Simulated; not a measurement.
# ZnS (F-43m): S_i (6-fold void), q = 0, part 2 of 2

Wanted: the geometry of S_i (6-fold void) at charge 0 in ZnS (F-43m), and the states that it brings. We take a cell of 54 host atoms with 1 S put in.

Plane-wave PAW DFT, r2SCAN; relaxation and single points of a defect supercell.

So far: Starting point; Relaxation, r2SCAN.

**3. Single point**

Level of this step: plane-wave PAW DFT, r2SCAN; single point of a neutral defect supercell on the structure relaxed with r2SCAN; PAW set soft_1.

Defect states can disperse in a cell of this size, so the energy is taken again at a 2×2×2 shifted mesh, on the relaxed structure. This run also reports how far each state near the gap is spread.

The sampling is now a 2×2×2 shifted mesh.

q0.point/input.yaml reads:

```yaml
crystal:
  checkpoint: "../q0.relax.run"
  host: checkpoint
basis:
  ecutwfc: 500
  xc_grid: 2
hamiltonian:
  xc: r2scan
  pseudopotentials: { kind: paw, paw: { folder: soft_1 } }
kpoints:
  mp_grid: { grid: [2, 2, 2], shift: [0.5, 0.5, 0.5] }
scf:
  occupations: { method: fermi_dirac, width: 0.01 }
  max_iter: 60
output:
  forces: true
  eigenvalues: true
  charged_corrections:
    epsilon: 6.09
    static_epsilon: 9.21
    defect_position: [0.125, 0.291667, 0.791667]
  eigenstates: { localisation: true }
  populations: true
  band_densities: [{ bands: [v1, v1] }, { bands: [c1, c1] }]
  write_density: true
  write_potential: true
  volumetric_format: npy
checkpoint:
  read: "../q0.relax.run"
  write: "../q0.point.run"
  compress: false
  write_wavefunctions: false
  write_every: 100000
```

On the command line:

```console
$ dft run input.yaml --threads 8 --pin off --max-ram 15073MiB --backend cpu --events-out ev --progress --plain --runs-dir out
```

Numbers of over 12 decimals in the logs are rounded to 6 here.

The log of the run:

```text
[...]
crystal.checkpoint: the structure is that of <dir>, a `relax` run, at its step 21: its result, under r2scan at a charge of 0 e; 55 atoms read, 0 with a starting moment; crystal.structure_sha256 for this input is
[...]
Crystal: 55 atoms, lattice volume = 1057.178 Å³
Basis set: ecut = 500 eV, 26813 PW (Γ), exchange–correlation on 180×180×180 points (8 copies of the dense FFT grid, shifted against one another)
Bands: 301, of which v1, the nominal top of the filled ones, is band 246 counted from 1 (245 counted from 0)
Symmetry: 1 space group operations
[...]
k-points: 4 of 8 (time reversal used)
[...]
SCF iter   9: F=-115206.231847 eV  HF=-115206.231847 eV  |F-HF|=2.62e-10  |Δ(HF+E_count)|=   3.38e-8  Δρ=1.39e-6  dr2=2.01e-8  dr2_τ=4.26e-10  ethr=2.03e-11  ⟨swp⟩=9.0  Hψ=8643  notcnv=0
SCF 1 converged in 9 iterations: F = -115206.231847 eV  dr2 = 2.01e-8
[...]
SCF converged after 9 iterations
Free energy (F): -115206.231847 eV
[...]
Internal energy: -115206.231847 eV  (E = F + TS)
E sigma→0 (E₀):  -115206.231847 eV
Fermi energy:    7.621875 eV
[...]
--- Forces (eV/Å), atoms counted from 1 ---
  atom   1  Zn     0.02522590     0.04208255     0.01233559
  atom   2  S     -0.02318744    -0.01664180    -0.02195323
  [... 1 atom left out ...]
  atom   4  S     -0.09703162    -0.07222883     0.06278013
  [... 1 atom left out ...]
  atom   6  S     -0.03708830    -0.02708174    -0.02268059
  atom   7  Zn     0.02264865     0.01983878     0.00819285
  [... 2 atoms left out ...]
  atom  10  S     -0.02044734    -0.02215408    -0.01632121
  atom  11  Zn     0.00811042     0.01767536     0.03520686
  [... 5 atoms left out ...]
  atom  17  Zn     0.02162788     0.02035646     0.01794783
  [... 1 atom left out ...]
  atom  19  Zn     0.02078567     0.02687549     0.03046272
  [... 9 atoms left out ...]
  atom  29  Zn     0.00179778     0.00808150     0.01121489
  [... 12 atoms left out ...]
  atom  42  S     -0.22891992     0.08563937     0.26388277
  [... 12 atoms left out ...]
  atom  55  S      0.23836097     0.01962713    -0.25312341
  max |Σ_I F_I| component: 8.18e-4 eV/Å
--- Band table (eV) ---
[...]
[... further k-points left out ...]
--- Löwdin populations: 55 sites ---
  site symbol       q [e]
     0     Zn     10.6624
     1      S      7.1337
  [... 1 atom left out ...]
     3      S      7.1106
  [... 1 atom left out ...]
     5      S      7.1033
     6     Zn     10.6622
  [... 2 atoms left out ...]
     9      S      7.1333
    10     Zn     10.6651
  [... 5 atoms left out ...]
    16     Zn     10.6714
  [... 1 atom left out ...]
    18     Zn     10.6740
  [... 9 atoms left out ...]
    28     Zn     10.6742
  [... 12 atoms left out ...]
    41      S      6.6308
  [... 12 atoms left out ...]
    54      S      6.6316
  spilling = 0.010772 (of n_electrons = 492.000000)
--- Band densities, each state counted as filled ---
  window                                       electrons  max residual (eV)  cut levels
  bands: [v1, v1]                               2.000000             3.0e-9           0
  bands: [c1, c1]                               2.000000             3.9e-4           0
```

The job ended after 2.3 min (8 threads of Arm Neoverse V1, shared host; peak memory 7.4 GiB).

Under r2SCAN at a 2×2×2 shifted mesh the largest force component on this structure is 0.26 eV/Å, so it isn't at rest in these settings.

From eigenstates.tsv, first k-point; energies on the run's zero. The participation number counts the atoms that a state is spread over, of 55; bands count from 0.

```csv
spin,band,energy (eV),occupation,participation,largest share on,share
both,240,5.228,2.00,39.5,S34,0.05
both,241,5.274,2.00,42.3,S18,0.05
both,242,5.633,2.00,40.1,S14,0.04
both,243,5.684,2.00,42.2,S18,0.04
both,244,5.915,2.00,7.2,S42,0.29
both,245,6.193,2.00,5.3,S55,0.34
both,246,8.902,0.00,52.6,Zn7,0.02
both,247,9.626,0.00,48.6,Zn7,0.03
both,248,9.704,0.00,44.8,Zn43,0.04
both,249,9.793,0.00,38.7,S55,0.06
both,250,9.861,0.00,43.4,Zn39,0.05
```

Under r2SCAN at the first k-point of a 2×2×2 shifted mesh, the highest filled state is spread over 5 of 55 atoms, and the lowest empty one, 2.71 eV above it, is spread over 53 of 55 atoms.

Löwdin populations of the atoms near the centre, and their excess over far atoms of the same element, which can also hold differences between inequivalent host sites (the log counts sites from 0):

```csv
atom,distance from the centre (Å),electrons,excess
S55,1.47,6.632,-0.499
Zn29,2.19,10.674,0.001
S6,2.26,7.103,-0.027
S4,2.34,7.111,-0.020
Zn7,2.47,10.662,-0.011
Zn11,2.47,10.665,-0.008
S42,3.02,6.631,-0.500
Zn17,3.49,10.671,-0.002
```

Smooth density of the highest filled band in the ac plane at fractional y = 0.292, through the centre, with atoms of S and Zn within 0.45 Å of it.

Ten steps, logarithmic in the rise over the least value, from '_' (0.00 Å⁻³) to '@' (0.24 Å⁻³), each cell a mean:
```
....__..::--::__..::..__________......______..::--==**%%%%##++::
::..__..::====::..::::..______........::..____..::::--==++++::..
****==::__::==--..::::....____..::..__..::..__________......::++
@@%%##++::__..::..__......______....____....____________....==##
%%@@%%##==::____________________________________________..::==**
**####**++::..____________________________________________..::==
--==++==--::________________________________________________..::
................______________________________________......____
..::..__..------::..__________________________________::----..__
________::--====--::____________________________________::----..
________..::--::......____________________________....::::..::::
______________..::----..____________________________..::::::::..
______________..::----::..______________________________........
________________....::....______________________________________
____________________....__....::....________________........____
..____________________......::------::______________..::::::..__
__________________________..::==++==--..______________..::::::..
____________________________..::==--::______________..::::::....
________________________________....::----::..______..--==++==::
..________________________________..--====--::......__..--====--
..__________________________________..::::::....::----::........
..______________________________________..____..::++****==::....
--______________________________________::....::--**%%@@##++--::
::______________..____..________________..--::--==**%%@@@@##++::
```
Columns run along a (11.4 Å), rows up along c (11.4 Å). Atoms in or near the plane, at fractional coordinates: S at (0.25, 0.25), S at (0.26, 0.57), S at (0.25, 0.92), Zn at (0.00, 0.33), S at (0.58, 0.26), S at (0.58, 0.59), S at (0.58, 0.91), Zn at (0.33, 0.00), Zn at (0.33, 0.33), Zn at (0.33, 0.67), S at (0.92, 0.27), S at (0.91, 0.58), S at (0.85, 0.02), Zn at (0.67, 0.34) and more.

Smooth density of the lowest empty band in the ac plane at fractional y = 0.292, through the centre, with atoms of S and Zn within 0.45 Å of it.

Values in units of 1e-2 Å⁻³, 13 rows by 16 columns, each cell a mean:
```
0.2 0.2 0.2 0.5 0.2 0.1 0.1 0.1 0.4 0.4 0.1 0.1 0.5 2.9 2.7 0.3
1.2 0.2 0.1 0.7 0.5 0.1 0.1 0.0 0.4 0.9 0.4 0.1 0.1 0.2 0.4 1.7
1.0 0.1 0.1 0.1 0.1 0.1 0.1 0.1 0.1 0.1 0.2 0.1 0.1 0.1 0.3 1.6
0.2 0.4 0.2 0.1 0.2 0.2 0.3 0.1 0.1 0.2 0.2 0.3 0.2 0.0 0.1 0.1
0.3 0.3 0.2 0.4 0.2 0.2 0.2 0.1 0.3 0.2 0.2 0.2 0.2 0.2 0.3 0.1
0.3 0.4 0.3 1.4 0.8 0.1 0.2 0.1 0.7 0.7 0.2 0.2 0.1 0.3 0.9 0.3
0.2 0.4 0.3 0.3 0.3 0.2 0.2 0.2 0.2 0.3 0.2 0.1 0.1 0.1 0.3 0.2
0.2 0.4 0.3 0.3 0.6 0.8 0.8 0.3 0.1 0.2 0.2 0.2 0.1 0.1 0.0 0.1
0.2 0.2 0.1 0.2 0.3 0.5 0.7 0.4 0.2 0.3 0.2 0.2 0.1 0.2 0.1 0.1
0.2 0.2 0.2 0.9 0.7 0.2 0.5 0.2 0.8 1.6 0.3 0.3 0.2 0.4 0.7 0.3
0.1 0.2 0.2 0.4 0.7 0.2 0.2 0.2 0.4 1.2 0.5 0.6 0.7 0.3 0.4 0.2
0.2 0.2 0.2 0.2 0.1 0.1 0.2 0.3 0.4 0.3 0.2 1.5 3.2 1.0 0.1 0.1
0.2 0.3 0.1 0.1 0.2 0.2 0.2 0.2 0.2 0.3 0.3 0.5 1.7 1.0 0.8 0.3
```
Columns run along a (11.4 Å), rows up along c (11.4 Å). Atoms in or near the plane, at fractional coordinates: S at (0.25, 0.25), S at (0.26, 0.57), S at (0.25, 0.92), Zn at (0.00, 0.33), S at (0.58, 0.26), S at (0.58, 0.59), S at (0.58, 0.91), Zn at (0.33, 0.00), Zn at (0.33, 0.33), Zn at (0.33, 0.67), S at (0.92, 0.27), S at (0.91, 0.58), S at (0.85, 0.02), Zn at (0.67, 0.34) and more.

Electrostatic potential energy in the ac plane at fractional y = 0.292, through the centre, with atoms of S and Zn within 0.45 Å of it. With pseudopotentials it is smooth inside the atoms' cores, unlike the true potential.

Values in eV, 13 rows by 16 columns, each cell a mean:
```
 -3   0  -3 -25  -9 -13 -16   2 -18 -13  -5  -3   4 -16 -11   5
  3   9   6 -20 -26   4   8   8 -13 -32  -5   9  10  10   6  -2
 -9   6  11   8   1   5  10  11   9   2   2   9  11  11   9  -1
 -6   6  10   8 -13 -30  -5   9   9   0 -26 -12   8  10   9  -1
-34 -11   5  -3  -3 -26 -22   3  -9  -4 -18 -30  -1  -3  -4  -6
 -2  -3   4 -26 -27   2   5   6 -20 -33  -3   4   6 -10 -35 -13
  7   9   9   2 -12   2  10  10   7  -5   1   9  10   9  -5  -6
-10   7  10   9  -3 -13   5  10  10   2 -18  -4   9  10   7 -10
-37 -12   5   3  -4 -36 -23   4  -1   1 -26 -34  -1   0  -2 -12
 -1   0   0 -30 -19  -2  -5   3 -27 -28  -1  -3   3  -9 -34 -12
  7  10   9  -8 -21   2   9   9   0 -17  -2   9  10   8  -7  -8
 -4   8  10   8   0  -1   8  10   8   1   0   7   2   4   6  -8
-36  -6   7   7 -10 -37 -14   7   7  -7 -32  -8 -15 -31  -5 -16
```
Columns run along a (11.4 Å; values clipped at the 3rd and 97th percentile), rows up along c (11.4 Å). Atoms in or near the plane, at fractional coordinates: S at (0.25, 0.25), S at (0.26, 0.57), S at (0.25, 0.92), Zn at (0.00, 0.33), S at (0.58, 0.26), S at (0.58, 0.59), S at (0.58, 0.91), Zn at (0.33, 0.00), Zn at (0.33, 0.33), Zn at (0.33, 0.67), S at (0.92, 0.27), S at (0.91, 0.58), S at (0.85, 0.02), Zn at (0.67, 0.34) and more.

From the caveats of place-levels on the r2SCAN run of this state at a 2×2×2 shifted mesh, each cut to its opening words:

- charge 0: the far atoms show a dipole or second moment of the defect's charge, for which the correction takes or leaves out 0.09 eV: further moments aren't read, and the [...]

**4. Summary of results**

```json
{"charge": "0", "total moment": "none, the run has no spin polarisation", "energy gained in the first finished relaxation of this state as set up": "5.59 eV, from the start as set up", "largest displacement from the places given at the start": "1.46 Å", "neighbours of S55": "S 2.08, Zn 2.23, Zn 2.36, Zn 2.80, S 2.91, S 3.23, S 3.29 Å", "highest filled state at the first k-point": "spread over 5 of 55 atoms", "lowest empty state at the first k-point": "2.71 eV above it, spread over 53 of 55 atoms"}
```

At charge 0 the cell relaxes by 5.59 eV from its start (a figure that depends in part on that start) in its first finished relaxation; after the last one (r2SCAN) atoms stand up to 1.46 Å from the places given at the start; at the first k-point the highest filled state is spread over 5 of 55 atoms and the lowest empty one lies 2.71 eV above it. place-levels (r2SCAN) holds charge 0 at 0 μB, and puts (+1/0) at 0.28 eV and (0/−1) at 3.34 eV (no change of the lowest state) above the valence top, with a gap of 2.70 eV. The energy fell by 5.593 eV from the randomly displaced start; against the sites as typed, S55 ends farthest off, by 1.46 Å, once the mean shift is taken out. S55 ends 1.47 Å from where it was put, so the defect's name tells the start alone. What this leaves open: r2SCAN makes the gap too small and tends to spread out bound carriers; force components of up to 0.26 eV/Å remain in a run at the final settings.

[Logs are printed without paths, hosts, clocks, repeated set-up lines and the standing remarks that a program may print on its own settings, such as how far it seeks lower states.]

[Hosts, paths, dates, database ids (printed as entryN), source tags and the programs' standing remarks are cut or masked in the printed files.]

[A defect's name tells the site on which it was built; relaxed atoms can leave that site.]

[For some hosts the program warned that the k-mesh of the response run may be too coarse for force constants and the static dielectric constant; such warnings are not shown here.]
